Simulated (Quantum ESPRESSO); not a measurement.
# Collinear magnetic orders of MnCO3 with Quantum ESPRESSO, part 2 of 3

A self-consistent run ends on one state, which hangs on the start. Several orders of MnCO3 are started in Quantum ESPRESSO and their energies compared.

Quantum ESPRESSO 7.5; PBEsol; plane waves with GBRV 1.5 PBEsol potentials, no spin-orbit coupling.

So far, absolute magnetization (μB): step 2 (run 1, typed as ferro ++) 10.

## (3) Start 2: antiferro +−

Input file pw.in:

```
&CONTROL
  calculation = 'scf'
  prefix = 'pwscf'
  outdir = './tmp'
  pseudo_dir = './pseudo'
  disk_io = 'nowf'
/
&SYSTEM
  ibrav = 0
  celldm(1) = 8
  nat = 10
  ntyp = 4
  ecutwfc = 40
  ecutrho = 280
  nbnd = 50
  occupations = 'smearing'
  smearing = 'fd'
  degauss = 0.00367493
  nspin = 2
  starting_magnetization(1) = 0.3
  starting_magnetization(2) = -0.3
  starting_magnetization(3) = 0
  starting_magnetization(4) = 0
/
&ELECTRONS
  conv_thr = 2d-08
  electron_maxstep = 150
  mixing_beta = 0.3
/
ATOMIC_SPECIES
Mn1    54.9380 mn_pbesol_v1.5.uspp.F.UPF
Mn2    54.9380 mn_pbesol_v1.5.uspp.F.UPF
C      12.0110 c_pbesol_v1.2.uspp.F.UPF
O      15.9990 o_pbesol_v1.2.uspp.F.UPF
CELL_PARAMETERS alat
   0.5642953246049    0.3257960575594    1.2210413062477
  -0.5642953246049    0.3257960575594    1.2210413062477
   0.0000000000000   -0.6515921151189    1.2210413062477
ATOMIC_POSITIONS crystal
Mn1     0.9898762800    0.9898762800    0.9898762800
Mn2     0.4898762800    0.4898762800    0.4898762800
C       0.7403212100    0.7403212100    0.7403212100
C       0.2403212100    0.2403212100    0.2403212100
O       0.2410439500    0.5101445800    0.9694996900
O       0.9694996900    0.2410439500    0.5101445800
O       0.5101445800    0.9694996900    0.2410439500
O       0.4694996900    0.0101445800    0.7410439500
O       0.0101445800    0.7410439500    0.4694996900
O       0.7410439500    0.4694996900    0.0101445800
K_POINTS automatic
6 6 6 0 0 0
```

Run with:

```
$ OMP_NUM_THREADS=1 mpirun -n 4 pw.x -nk 4 -in pw.in > pw.out
```

The log of the run:

```text
[banner, memory and clock lines left out]
Program PWSCF v.7.5 starts

     Message from routine setup:
     using ibrav=0 with symmetry is DISCOURAGED, use correct ibrav instead

     bravais-lattice index     =            0
     lattice parameter (alat)  =       8.0000  a.u.
     unit-cell volume          =     689.6105 (a.u.)^3
     number of atoms/cell      =           10
     number of atomic types    =            4
     number of electrons       =        74.00
     number of Kohn-Sham states=           50
     kinetic-energy cutoff     =      40.0000  Ry
     charge density cutoff     =     280.0000  Ry
     scf convergence threshold =      2.0E-08
     mixing beta               =       0.3000
     number of iterations used =            8  plain     mixing
     Exchange-correlation= SLA  PW   PSX  PSC
                           (   1   4  10   8   0   0   0)

     celldm(1)=   8.000000  celldm(2)=   0.000000  celldm(3)=   0.000000
     celldm(4)=   0.000000  celldm(5)=   0.000000  celldm(6)=   0.000000

     crystal axes: (cart. coord. in units of alat)
               a(1) = (   0.564295   0.325796   1.221041 )
               a(2) = (  -0.564295   0.325796   1.221041 )
               a(3) = (   0.000000  -0.651592   1.221041 )

     reciprocal axes: (cart. coord. in units 2 pi/alat)
               b(1) = (  0.886061  0.511567  0.272991 )
               b(2) = ( -0.886061  0.511567  0.272991 )
               b(3) = (  0.000000 -1.023135  0.272991 )

     PseudoPot. # 1 for Mn read from file:
     mn_pbesol_v1.5.uspp.F.UPF
     Pseudo is Ultrasoft + core correction, Zval = 15.0

     PseudoPot. # 2 for Mn read from file:
     mn_pbesol_v1.5.uspp.F.UPF
     Pseudo is Ultrasoft + core correction, Zval = 15.0

     PseudoPot. # 3 for C  read from file:
     c_pbesol_v1.2.uspp.F.UPF
     Pseudo is Ultrasoft + core correction, Zval =  4.0

     PseudoPot. # 4 for O  read from file:
     o_pbesol_v1.2.uspp.F.UPF
     Pseudo is Ultrasoft + core correction, Zval =  6.0

     atomic species   valence    mass     pseudopotential
     Mn1              15.00    54.93800     Mn( 1.00)
     Mn2              15.00    54.93800     Mn( 1.00)
     C                 4.00    12.01100     C ( 1.00)
     O                 6.00    15.99900     O ( 1.00)

     Starting magnetic structure
     atomic species   magnetization
     Mn1             0.300
     Mn2            -0.300
     C               0.000
     O               0.000

      3 Sym. Ops. (no inversion) found

   Cartesian axes

     site n.     atom                  positions (alat units)
         1        Mn1    tau(   1) = (  -0.0000000  -0.0000000   3.6260395  )
         2        Mn2    tau(   2) = (   0.0000000  -0.0000000   1.7944775  )
         3        C      tau(   3) = (  -0.0000000  -0.0000000   2.7118883  )
         4        C      tau(   4) = (  -0.0000000  -0.0000000   0.8803264  )
         5        O      tau(   5) = (  -0.1518522  -0.3869841   2.1010314  )
         6        O      tau(   6) = (   0.4110642   0.0619842   2.1010314  )
         7        O      tau(   7) = (  -0.2592119   0.3249999   2.1010314  )
         8        O      tau(   8) = (   0.2592119  -0.3265922   1.4905107  )
         9        O      tau(   9) = (  -0.4124431  -0.0611880   1.4905107  )
        10        O      tau(  10) = (   0.1532312   0.3877802   1.4905107  )

     number of k points=    40  Fermi-Dirac smearing, width (Ry)=  0.0037
                       cart. coord. in units 2pi/alat
        k(    1) = (   0.0000000   0.0000000   0.0000000), wk =   0.0046296
        k(    2) = (   0.0000000  -0.1705225   0.0454985), wk =   0.0277778
        k(    3) = (   0.0000000  -0.3410450   0.0909970), wk =   0.0277778
        k(    4) = (   0.0000000   0.5115675  -0.1364955), wk =   0.0138889
        k(    5) = (  -0.1476768  -0.0852612   0.0909970), wk =   0.0277778
        [... 35 further k-points ...]

     Dense  grid:    54509 G-vectors     FFT dimensions: (  60,  60,  60)

     Smooth grid:    23535 G-vectors     FFT dimensions: (  45,  45,  45)

     Check: negative core charge=   -0.000031
     Generating pointlists ...
     new r_m :   0.2128 (alat units)  1.7028 (a.u.) for type    1
     new r_m :   0.2128 (alat units)  1.7028 (a.u.) for type    2
     new r_m :   0.1258 (alat units)  1.0068 (a.u.) for type    3
     new r_m :   0.1258 (alat units)  1.0068 (a.u.) for type    4

     Initial potential from superposition of free atoms

     starting charge      72.9998, renormalised to      74.0000
     Starting wfcs are   58 randomized atomic wfcs

     Self-consistent Calculation

     iteration #  1     ecut=    40.00 Ry     beta= 0.30
     Davidson diagonalization with overlap
     ethr =  1.00E-02,  avg # of iterations =  3.1

     total energy              =    -638.47182716 Ry
     estimated scf accuracy    <       1.16558192 Ry

     total magnetization       =     0.00 Bohr mag/cell
     absolute magnetization    =     9.53 Bohr mag/cell

     iteration #  2     ecut=    40.00 Ry     beta= 0.30
     Davidson diagonalization with overlap
     ethr =  1.58E-03,  avg # of iterations =  2.0

     total energy              =    -638.64541045 Ry
     estimated scf accuracy    <       0.08778141 Ry

     total magnetization       =     0.00 Bohr mag/cell
     absolute magnetization    =     9.45 Bohr mag/cell

     [... further iterations left out ...]

     iteration # 10     ecut=    40.00 Ry     beta= 0.30
     Davidson diagonalization with overlap
     ethr =  1.86E-09,  avg # of iterations =  1.9

     negative rho (up, down):  2.377E-04 2.377E-04

     total energy              =    -638.65791025 Ry
     estimated scf accuracy    <       0.00000043 Ry

     total magnetization       =     0.00 Bohr mag/cell
     absolute magnetization    =     9.50 Bohr mag/cell

     iteration # 11     ecut=    40.00 Ry     beta= 0.30
     Davidson diagonalization with overlap
     ethr =  5.78E-10,  avg # of iterations =  2.0

     negative rho (up, down):  2.373E-04 2.373E-04

     Magnetic moment per site  (integrated on atomic sphere of radius R)
     atom   1 (R=0.213)  charge= 12.4927  magn=  4.1552
     atom   2 (R=0.213)  charge= 12.4927  magn= -4.1552
     atom   3 (R=0.126)  charge=  1.3067  magn=  0.0001
     atom   4 (R=0.126)  charge=  1.3067  magn= -0.0001
     atom   5 (R=0.126)  charge=  3.3167  magn=  0.0002
     atom   6 (R=0.126)  charge=  3.3167  magn=  0.0002
     atom   7 (R=0.126)  charge=  3.3167  magn=  0.0002
     atom   8 (R=0.126)  charge=  3.3167  magn= -0.0002
     atom   9 (R=0.126)  charge=  3.3167  magn= -0.0002
     atom  10 (R=0.126)  charge=  3.3167  magn= -0.0002

     End of self-consistent calculation

     [... lines left out ...]
     the Fermi energy is     9.1718 ev

!    total energy              =    -638.65791045 Ry
     estimated scf accuracy    <          7.3E-09 Ry
     smearing contrib. (-TS)   =      -0.00000000 Ry
     internal energy E=F+TS    =    -638.65791045 Ry

     The total energy is F=E-TS. E is the sum of the following terms:
     one-electron contribution =    -326.17901827 Ry
     hartree contribution      =     198.28957593 Ry
     xc contribution           =    -103.56797534 Ry
     ewald contribution        =    -407.20049276 Ry

     total magnetization       =    -0.00 Bohr mag/cell
     absolute magnetization    =     9.50 Bohr mag/cell

     convergence has been achieved in  11 iterations
```

Wall time 85 s (4 MPI ranks of Arm Neoverse V2, shared host); peak memory 0.72 GiB; 5.7 min of CPU time.

Spin moment in the atom's sphere by atom:

| atom | spin moment in the atom's sphere (μB) |
| --- | --- |
| Mn1 | 4.16 |
| Mn2 | -4.16 |
| C3 | 0.00 |
| C4 | 0.00 |
| O5 | 0.00 |
| O6 | 0.00 |
| O7 | 0.00 |
| O8 | 0.00 |
| O9 | 0.00 |
| O10 | 0.00 |

Numbers from this step:

* smearing term TS: 9.69e-11 eV
* magnetization: 0 μB
* absolute magnetization: 9.503 μB
* final state: antiferromagnetic

Spin density in the ac plane of the conventional cell at fractional y = 0.000, with atoms of Mn and C and O within 0.2 Å of it.

Ten even steps from '0' (-5.0 e/Å³) to '9' (5.0 e/Å³), each cell a mean:
```
97555444455568
55554444455555
55445445444455
44444444444444
55444444444445
55544444444455
44444555445444
44445555544444
44444555555444
44444544454444
44444554444444
13444444444442
02444444444431
44444445554444
44444444554444
44445555544444
44444555555444
44454455554444
55444444444455
55444444444455
44444444444444
55444444445455
55555444444555
86555544445557
```
Columns run along a (4.8 Å), rows up along c (15.5 Å), edges of the conventional cell, whose origin can differ from the input's. Atoms in or near the plane, at fractional coordinates: Mn at (0.00, 0.99), Mn at (0.00, 0.49), C at (0.00, 0.74), C at (0.00, 0.24), O at (0.27, 0.24), O at (0.73, 0.74).

Valence density in the ac plane of the conventional cell at fractional y = 0.000, with atoms of Mn and C and O within 0.2 Å of it. It is the smooth field of the valence electrons, not physical close to the nuclei.

Ten steps, logarithmic in the rise over the least value, from '_' (0 e/Å³) to '@' (13 e/Å³), each cell a mean:
```
@@%%==::::::....____..::**@@
==--::==**##++--..____..::--
____::==**##**--..__________
______..::--::..____________
....____________..::::::....
====--..______..==**##**++++
====--..______::==##%%##++++
::::..________..::------::::
______..::::::..____________
____..==**##++--..__________
::::::==**##**--..____....::
@@%%==::----::..______::**@@
@@%%==..______..::::::--**@@
==--..______::==****++--::==
__________..::++####++--..__
____________..::----::..____
....::::::....__________....
==++**####++::______..::--==
==++**####**--..____..::==++
::::::----::..________....::
____________....::::..______
____________::==****++::..__
::::..______::++####++--::::
@@%%==..______::----::::**@@
```
Columns run along a (4.8 Å), rows up along c (15.5 Å), edges of the conventional cell, whose origin can differ from the input's. Atoms in or near the plane, at fractional coordinates: Mn at (0.00, 0.99), Mn at (0.00, 0.49), C at (0.00, 0.74), C at (0.00, 0.24), O at (0.27, 0.24), O at (0.73, 0.74).

## (4) Energies of the orders

An order is kept where moments of 0.15 μB or more survive with the typed signs; meshes match where a doubled cell samples the same k points as the first cell.

Orders:

| start | final state | typed order kept | energy over the lowest (meV a seeded atom) | largest site moment (μB) | net moment (μB a cell of the first run) | mesh matched | CPU time (s) |
| --- | --- | --- | --- | --- | --- | --- | --- |
| ferro ++ | ferromagnetic | yes | 43.1 | 4.188 | 10 | yes | 314.5 |
| antiferro +- | antiferromagnetic | yes | 0 | 4.155 | 0 | yes | 340.6 |

## (5) The lowest state again, with its states saved

pw.in: that of step 3 with these lines changed.

```diff
@@ -5,3 +5,3 @@
   pseudo_dir = './pseudo'
-  disk_io = 'nowf'
+  disk_io = 'low'
 /
@@ -14,3 +14,3 @@
   ecutrho = 280
-  nbnd = 50
+  nbnd = 54
   occupations = 'smearing'
```

The log of the run:

```text
     [... lines left out ...]
Program PWSCF v.7.5 starts
     [... lines left out ...]
     number of atoms/cell      =           10
     [... lines left out ...]
     number of electrons       =        74.00
     number of Kohn-Sham states=           54
     kinetic-energy cutoff     =      40.0000  Ry
     charge density cutoff     =     280.0000  Ry
     scf convergence threshold =      2.0E-08
     [... lines left out ...]
      3 Sym. Ops. (no inversion) found
     [... lines left out ...]
     number of k points=    40  Fermi-Dirac smearing, width (Ry)=  0.0037
     [... lines left out ...]
     iteration # 10     ecut=    40.00 Ry     beta= 0.30
     [... lines left out ...]
     Magnetic moment per site  (integrated on atomic sphere of radius R)
     atom   1 (R=0.213)  charge= 12.4927  magn=  4.1552
     atom   2 (R=0.213)  charge= 12.4927  magn= -4.1552
     atom   3 (R=0.126)  charge=  1.3068  magn=  0.0001
     atom   4 (R=0.126)  charge=  1.3068  magn= -0.0001
     atom   5 (R=0.126)  charge=  3.3167  magn=  0.0002
     atom   6 (R=0.126)  charge=  3.3167  magn=  0.0002
     atom   7 (R=0.126)  charge=  3.3167  magn=  0.0002
     atom   8 (R=0.126)  charge=  3.3167  magn= -0.0002
     atom   9 (R=0.126)  charge=  3.3167  magn= -0.0002
     atom  10 (R=0.126)  charge=  3.3167  magn= -0.0002
     [... lines left out ...]
     the Fermi energy is     9.2489 ev
!    total energy              =    -638.65791045 Ry
     estimated scf accuracy    <       0.00000002 Ry
     smearing contrib. (-TS)   =      -0.00000000 Ry
     [... lines left out ...]
     total magnetization       =    -0.00 Bohr mag/cell
     absolute magnetization    =     9.50 Bohr mag/cell
     convergence has been achieved in  10 iterations
```

Elapsed: 82 s, on 4 MPI ranks; peak memory 0.73 GiB; 5.5 min of CPU time.

Numbers from this step:

| Property | Result |
| --- | --- |
| smearing term TS | 8.97e-11 eV |
| magnetization | 0 μB |
| absolute magnetization | 9.503 μB |
| final state | antiferromagnetic |
| largest moment | 4.155 μB |

(Continued in part 3 of 3.)

[Logs and program files are shortened in this print: banners, set-up blocks, solver, clock and traceback lines can be left out without a mark of their own.]

[Logs are printed without paths, hosts, clocks, repeated set-up lines and the standing remarks that a program may print on its own settings, such as how far it seeks lower states.]

[Hosts, paths, dates, database ids (printed as entryN), source tags and the programs' standing remarks are cut or masked in the printed files.]

[Where a cell is said to come from a database of computed structures, the database is the Materials Project.]
